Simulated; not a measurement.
# CsYbCl3 (Pm-3m): a soft mode frozen in, part 2 of 3

Aim: this structure of CsYbCl3 (Pm-3m) is to be tested for unstable modes, and one is followed downhill.

DFT PBEsol+U, scalar-relativistic, plane waves, PAW.

So far, highest frequency on the path or at a solved wavevector (cm⁻¹): step 2 (response at finite wavevector) 276. Also lowest frequency on the path (cm⁻¹): step 2 -30.1.

**5. Energy along the mode, all amplitudes (two of the runs are shown above)**

An imaginary frequency means negative curvature, so the energy should fall and then rise again as anharmonic terms take over.

This step gave:

```
depth at the lowest point sampled  : 1.148 meV/atom
largest atomic shift at that point : 0.32 Å
```

Energy from the parent against largest atomic shift:

| largest atomic shift (Å) | energy from the parent (meV/atom) |
| --- | --- |
| 0.000 | 0 |
| 0.040 | -0.037 |
| 0.080 | -0.145 |
| 0.140 | -0.411 |
| 0.220 | -0.849 |
| 0.320 | -1.15 |
| 0.450 | 0.027 |
| 0.600 | 6.16 |

Displacement at unit largest shift by atom:

```csv
atom,x (Å),y (Å),z (Å),size
Cs1,0.00,0.00,0.00,0.00
Cs2,0.00,0.00,0.00,0.00
Yb3,0.00,0.00,0.00,0.00
Yb4,0.00,0.00,0.00,0.00
Cl5,-1.00,0.00,0.00,1.00
Cl6,1.00,0.00,0.00,1.00
Cl7,0.00,0.00,0.00,0.00
Cl8,0.00,0.00,0.00,0.00
Cl9,0.00,0.00,1.00,1.00
Cl10,0.00,0.00,-1.00,1.00
```

The lowest of the steps tried is at 0.32 Å, 1.15 meV/atom below the parent; the bottom of the well need not coincide with a step.

**6. Relaxation from the frozen mode**

Starting from the lowest point found, all atoms and the cell are let go, so that strain and other modes of the same symmetry can join in.

input.yaml

```yaml
crystal:
  lattice:
    - [5.3753260302, 5.3753260302, 0.0]
    - [5.3753260302, 0.0, 5.3753260302]
    - [5.3753260302, 0.0, -5.3753260302]
  atoms:
    - { symbol: Cs, position: [0.0, 0.5, 0.5] }
    - { symbol: Cs, position: [0.0, 0.0, 1.0] }
    - { symbol: Yb, position: [0.5, 0.25, 0.75] }
    - { symbol: Yb, position: [0.5, 0.75, 0.25] }
    - { symbol: Cl, position: [0.5, 0.4702343636, 0.4702343636] }
    - { symbol: Cl, position: [0.5, 0.0297656364, 0.0297656364] }
    - { symbol: Cl, position: [0.0, 0.0, 0.5] }
    - { symbol: Cl, position: [0.0, 0.5, 0.0] }
    - { symbol: Cl, position: [0.5, 0.5297656364, -0.0297656364] }
    - { symbol: Cl, position: [0.5, -0.0297656364, 0.5297656364] }
kpoints:
  mp_grid: { grid: [4, 4, 4] }
hamiltonian:
  xc: pbesol
  hubbard: { sites: [{ species: Yb, l: f, u_eff: 6.0 }] }
scf:
  occupations: { method: fixed }
output:
  forces: true
  stress: true
  eigenvalues: true
relax:
  adjacent_minimum: "off"
  f_tol: 0.002
  max_steps: 120
  cell: { stress_tol: 0.03 }
```

Command:

```console
$ dft run input.yaml --threads 8 --pin off --max-ram 14336MiB --backend cpu --events-out ev --progress --plain --runs-dir out
```

Numbers of over 12 decimals in the logs are rounded to 6 here.

The program printed:

```text
[...]
Crystal: 10 atoms, lattice volume = 310.631 Å³
Basis set: ecut = 420 eV, 5985 PW (Γ), exchange–correlation on 108×108×108 points (8 copies of the dense FFT grid, shifted against one another)
Bands: 65, of which v1, the nominal top of the filled ones, is band 54 counted from 1 (53 counted from 0)
Symmetry: 16 space group operations
[...]
k-points: 13 of 64
[...]
SCF iter   1: F=—  HF=-44914.090522 eV  |F-HF|=—  |Δ(HF+E_count)|=         —  Δρ=4.07e-2  dr2=7.07e0  ethr=3.10e-3  ⟨swp⟩=7.3  Hψ=2931  notcnv=0  defer=70
[...]
SCF iter   9: F=-44911.287732 eV  HF=-44911.287732 eV  |F-HF|=3.83e-8  |Δ(HF+E_count)|=   9.42e-7  Δρ=4.65e-6  dr2=8.30e-8  ethr=9.26e-11  ⟨swp⟩=19.2  Hψ=7424  notcnv=0
SCF 1 converged in 9 iterations: F = -44911.287732 eV  dr2 = 8.30e-8
[...]
relax step   1: F+E_penalty+E_count = -44911.28773177 eV  Δ(F+E_penalty+E_count) = +0.000e0 eV  max|allowed force component| = 1.047e-3 eV/Å  Δτ_max = 0.0000 Å  P = -0.108 GPa  Ω = 310.631 Å³  (9 SCF iters, dr2 threshold 1.00e-7 eV, accepted)
Crystal: 10 atoms, lattice volume = 309.718 Å³
Basis set: ecut = 420 eV, 6011 PW (Γ), exchange–correlation on 108×108×108 points (8 copies of the dense FFT grid, shifted against one another)
[...]
iter 1 solved again at ethr=2.79e-7 eV; its pass at ethr=3.10e-3 eV (dr2=3.01e-4 eV) is discarded
[...]
SCF iter   6: F=-44911.290771 eV  HF=-44911.290771 eV  |F-HF|=2.60e-8  |Δ(HF+E_count)|=   1.59e-7  Δρ=2.66e-6  dr2=5.78e-8  ethr=1.71e-10  ⟨swp⟩=15.5  Hψ=6116  notcnv=0
SCF 2 converged in 6 iterations: F = -44911.290771 eV  dr2 = 5.78e-8
[...]
relax step   2: F+E_penalty+E_count = -44911.29077058 eV  Δ(F+E_penalty+E_count) = -3.039e-3 eV  max|allowed force component| = 4.820e-3 eV/Å  Δτ_max = 0.0032 Å  P = -0.036 GPa  Ω = 309.718 Å³  energy of the carried Pulay correction = +1.191e-4 eV  (6 SCF iters, dr2 threshold 1.85e-7 eV, accepted)
Crystal: 10 atoms, lattice volume = 309.175 Å³
Basis set: ecut = 420 eV, 6019 PW (Γ), exchange–correlation on 108×108×108 points (8 copies of the dense FFT grid, shifted against one another)
[...]
SCF iter   7: F=-44911.291609 eV  HF=-44911.291609 eV  |F-HF|=1.43e-9  |Δ(HF+E_count)|=   1.67e-8  Δρ=5.37e-7  dr2=2.13e-9  ethr=2.39e-11  ⟨swp⟩=16.7  Hψ=6227  notcnv=0
SCF 3 converged in 7 iterations: F = -44911.291609 eV  dr2 = 2.13e-9
relax step   3: F+E_penalty+E_count = -44911.29160883 eV  Δ(F+E_penalty+E_count) = -8.383e-4 eV  max|allowed force component| = 8.140e-3 eV/Å  Δτ_max = 0.0081 Å  P = +0.004 GPa  Ω = 309.175 Å³  energy of the carried Pulay correction = +1.901e-4 eV  (7 SCF iters, dr2 threshold 2.58e-8 eV, accepted)
[...]
relax step   4: F+E_penalty+E_count = -44911.29202543 eV  Δ(F+E_penalty+E_count) = -4.166e-4 eV  max|allowed force component| = 5.327e-3 eV/Å  Δτ_max = 0.0148 Å  P = +0.014 GPa  Ω = 308.949 Å³  energy of the carried Pulay correction = +2.198e-4 eV  (7 SCF iters, dr2 threshold 4.14e-9 eV, accepted)
[...]
relax step   5: F+E_penalty+E_count = -44911.29231127 eV  Δ(F+E_penalty+E_count) = -2.858e-4 eV  max|allowed force component| = 1.888e-3 eV/Å  Δτ_max = 0.0187 Å  P = -0.002 GPa  Ω = 308.965 Å³  energy of the carried Pulay correction = +2.176e-4 eV  (7 SCF iters, dr2 threshold 1.77e-9 eV, accepted)
[...]
relax step   6: F+E_penalty+E_count = -44911.29237153 eV  Δ(F+E_penalty+E_count) = -6.026e-5 eV  max|allowed force component| = 3.517e-4 eV/Å  Δτ_max = 0.0111 Å  P = +0.005 GPa  Ω = 308.780 Å³  energy of the carried Pulay correction = +2.419e-4 eV  (9 SCF iters, accepted)
[...]
SCF iter   1: F=—  HF=-44911.292292 eV  |F-HF|=—  |Δ(HF+E_count)|=         —  Δρ=7.02e-6  dr2=3.84e-8  ethr=5.76e-7  ⟨swp⟩=3.8  Hψ=5061  notcnv=0  defer=116
eigensolver tolerance schedule: the retry pair's looser diagonalisation over-reported the residual by 16196.98 of it (diagonalisation noise at an unbounded share of the residual, at the tolerance the schedule requests for it); recorded, not acted on — ethr = c·dr2/N_el stays at c = 1.0e-1
[...]
SCF iter   2: F=—  HF=-44911.292162 eV  |F-HF|=—  |Δ(HF+E_count)|=   1.31e-4  Δρ=6.33e-6  dr2=7.21e-8  ethr=3.56e-11  ⟨swp⟩=3.8  Hψ=2555  notcnv=0  defer=110
[...]
SCF iter   6: F=-44911.292162 eV  HF=-44911.292162 eV  |F-HF|=1.46e-11  |Δ(HF+E_count)|=   1.44e-9  Δρ=3.19e-8  dr2=1.68e-12  ethr=1.00e-12  ⟨swp⟩=19.5  Hψ=6468  notcnv=0
SCF 7 converged in 6 iterations: F = -44911.292162 eV  dr2 = 1.68e-12
relax step   7: F+E_penalty+E_count = -44911.29216183 eV  Δ(F+E_penalty+E_count) = +2.097e-4 eV  max|allowed force component| = 3.539e-4 eV/Å  Δτ_max = 0.0000 Å  P = +0.005 GPa  Ω = 308.780 Å³  stress off target by 8.23e-3 GPa  SCF on the basis re-selected at this cell (its energy is not comparable with the rows above)  (6 SCF iters)
basis re-selected at this cell: Δ(F+E_penalty+E_count) = +2.097e-4 eV, ΔP = -0.001 GPa vs the last step (what re-selecting the basis moved, of the pressure what is left beyond the Pulay correction that the steps carried, after the strain that the cell walked since its last selection, with what the two solves' SCF thresholds leave and, on support functions, any second-order correction that the steps lacked; it is no m [...]
SCF converged after 6 iterations
Free energy (F): -44911.292162 eV
[...]
Internal energy: -44911.292162 eV  (E = F + TS)
E sigma→0 (E₀):  -44911.292162 eV
Fermi energy:    5.233012 eV
[...]
--- Forces (eV/Å), atoms counted from 1 ---
  atom   1  Cs     0.00000000    -0.00000000     0.00000000
  atom   2  Cs    -0.00000000     0.00000000     0.00000000
  atom   3  Yb     0.00000000    -0.00000000    -0.00000000
  atom   4  Yb     0.00000000    -0.00000000     0.00000000
  atom   5  Cl     0.00035389     0.00000000     0.00000000
  atom   6  Cl    -0.00035389    -0.00000000     0.00000000
  atom   7  Cl     0.00000000    -0.00000000    -0.00000000
  atom   8  Cl    -0.00000000     0.00000000     0.00000000
  atom   9  Cl    -0.00000000     0.00000000    -0.00035389
  atom  10  Cl     0.00000000    -0.00000000     0.00035389
  max |Σ_I F_I| component: 2.60e-18 eV/Å
--- Stress (GPa, compression-positive) ---
        0.003041      -0.000000      -0.000000
       -0.000000       0.008229       0.000000
       -0.000000       0.000000       0.003041
  P = ⅓ Tr σ = 0.0048 GPa (0.048 kbar)
--- Band table (eV; the first three rows and the last of 13) ---
  k-point 0: bands = [... 50 lower, 5.0847, 5.2303, 5.2330, 5.2330, 8.3775, 8.8701, 8.8701, 9.0122, ... 7 higher]
  k-point 1: bands = [... 50 lower, 5.0724, 5.1568, 5.1833, 5.1849, 8.9587, 9.2027, 9.2480, 9.3451, ... 7 higher]
  k-point 2: bands = [... 50 lower, 5.0914, 5.0914, 5.0965, 5.0965, 9.7833, 9.7833, 9.9000, 9.9000, ... 7 higher]
  k-point 12: bands = [... 50 lower, 5.0862, 5.0883, 5.1938, 5.1938, 9.3392, 10.0695, 10.0844, 10.1773, ... 7 higher]
Occupation matrices written to <dir>
--- Relaxed structure (6 steps of the walk, 6 accepted, 1 SCFs on fresh bases) ---
  F+E_penalty+E_count = -44911.29216183 eV   max|allowed force component| = 3.539e-4 eV/Å   (the final SCF, on the basis selected at the relaxed cell)
  cell:  # Å, volume = 308.7799 Å³
    - [5.342292, 5.409582, 0]
    - [5.342292, 0, 5.342292]
    - [5.342292, 0, -5.342292]
  atoms:
    - { symbol: Cs, position: [0.0, 0.500000, 0.500000] }
    - { symbol: Cs, position: [0.0, 0.0, 1.000000] }
    - { symbol: Yb, position: [0.5, 0.250000, 0.750000] }
    - { symbol: Yb, position: [0.5, 0.750000, 0.250000] }
    - { symbol: Cl, position: [0.5, 0.465040, 0.465040] }
    - { symbol: Cl, position: [0.5, 0.034960, 0.034960] }
    - { symbol: Cl, position: [0, 0.0, 0.500000] }
    - { symbol: Cl, position: [0, 0.500000, 0.0] }
    - { symbol: Cl, position: [0.5, 0.534960, -0.034960] }
    - { symbol: Cl, position: [0.5, -0.034960, 0.534960] }
```

It took 22 s on 8 threads of Intel Xeon Platinum 8559C (Emerald Rapids), shared host; peak memory 1.5 GiB; 2 min of CPU time.

The steps of the relaxation:

```csv
step,energy less that of the first step (eV),largest force component (eV/Å),pressure (GPa),volume (Å³)
1,0.0000,0.0010,-0.11,310.63
2,-0.0030,0.0048,-0.04,309.72
3,-0.0039,0.0081,0.00,309.18
4,-0.0043,0.0053,0.01,308.95
5,-0.0046,0.0019,0.00,308.97
6,-0.0046,0.0004,0.01,308.78
7*,-0.0044,0.0004,0.00,308.78
```

Relaxation steps marked * repeat the geometry before them on a plane-wave basis chosen anew for their cell, so energy and pressure can jump there.

The run keeps the 16 symmetry operations that it works with, so distortions that break them were not tested.

```
conventional cell, symmetrised  before   after  change
                         a (Å)   7.602   7.555  -0.6 %
                         b (Å)   7.602   7.555  -0.6 %
                         c (Å)  10.751  10.819  +0.6 %
              volume (Å³/atom)   31.06   30.88  -0.6 %
```

The atoms that moved most (Å, as changes of fractional coordinates times the final cell):

```csv
atom,dx,dy,dz,length
Cl5,-0.056,0.000,0.000,0.056
Cl6,0.056,0.000,0.000,0.056
Cl9,0.000,0.000,0.056,0.056
Cl10,0.000,0.000,-0.056,0.056
```

This step gave:

- pressure: 0.004770 GPa
- gap on the k-mesh: 3.145 eV
- volume per atom: 30.88 Å³

The distorted start has space group I4/mcm; the relaxation ends in I4/mcm.

**7. The new phase in its own primitive cell**

The relaxed structure is symmetrised, reduced to its primitive cell and relaxed tightly, as its phonons need.

input.yaml, the sections that differ from step 6:

```yaml
crystal:
  lattice:
    - [-3.7775708454, 3.7775708454, 5.409582228]
    - [3.7775708454, -3.7775708454, 5.409582228]
    - [3.7775708454, 3.7775708454, -5.409582228]
  atoms:
    - { symbol: Cs, position: [0.25, 0.75, 0.5] }
    - { symbol: Cs, position: [0.75, 0.25, 0.5] }
    - { symbol: Yb, position: [0.0, 0.0, 0.0] }
    - { symbol: Yb, position: [0.5, 0.5, 0.0] }
    - { symbol: Cl, position: [0.2849603511, 0.7849603511, 0.0699207022] }
    - { symbol: Cl, position: [0.7150396489, 0.2150396489, 0.9300792978] }
    - { symbol: Cl, position: [0.25, 0.25, 0.0] }
    - { symbol: Cl, position: [0.75, 0.75, 0.0] }
    - { symbol: Cl, position: [0.7849603511, 0.7150396489, 0.5] }
    - { symbol: Cl, position: [0.2150396489, 0.2849603511, 0.5] }
relax:
  adjacent_minimum: "off"
  f_tol: 0.001
  max_steps: 60
  cell: { stress_tol: 0.01 }
# kpoints, hamiltonian, scf, output: as in step 6
```

The program printed:

```text
[...]
Crystal: 10 atoms, lattice volume = 308.780 Å³
Basis set: ecut = 420 eV, 6019 PW (Γ), exchange–correlation on 108×108×108 points (8 copies of the dense FFT grid, shifted against one another)
Bands: 65, of which v1, the nominal top of the filled ones, is band 54 counted from 1 (53 counted from 0)
Symmetry: 16 space group operations
[...]
k-points: 13 of 64
[...]
- { symbol: Yb, position: [0.0, 0.0, 0.0] }
    - { symbol: Yb, position: [0.500000, 0.500000, 0.0] }
    - { symbol: Cl, position: [0.284960, 0.784960, 0.069921] }
    - { symbol: Cl, position: [0.715040, 0.215040, 0.9300792978] }
    - { symbol: Cl, position: [0.250000, 0.250000, 0.0] }
    - { symbol: Cl, position: [0.75, 0.75, 0.0] }
    - { symbol: Cl, position: [0.784960, 0.7150396489, 0.5] }
    - { symbol: Cl, position: [0.215040, 0.2849603511, 0.5] }
[key lines of the parts left out:]
SCF converged after 9 iterations
Free energy (F): -44911.292162 eV
Fermi energy:    5.233011 eV
P = ⅓ Tr σ = 0.0048 GPa (0.048 kbar)
```

Elapsed: 5.3 s, on 8 threads; peak memory 1.5 GiB; 36 s of CPU time.

Little changed from the start: no atom moved by 0.005 Å and no cell edge by 0.1 %.

Numbers from this step:

- pressure: 0.004771 GPa
- direct gap on mesh: 3.145 eV

The largest force component left is 0.25 meV/Å and the pressure is 0.005 GPa, within the tolerances set. The cell now holds 30.88 Å³/atom.

[end of part 2 of 3]

[Logs are printed without paths, hosts, clocks, repeated set-up lines and the standing remarks that a program may print on its own settings, such as how far it seeks lower states.]

[Hosts, paths, dates, database ids (printed as entryN), source tags and the programs' standing remarks are cut or masked in the printed files.]
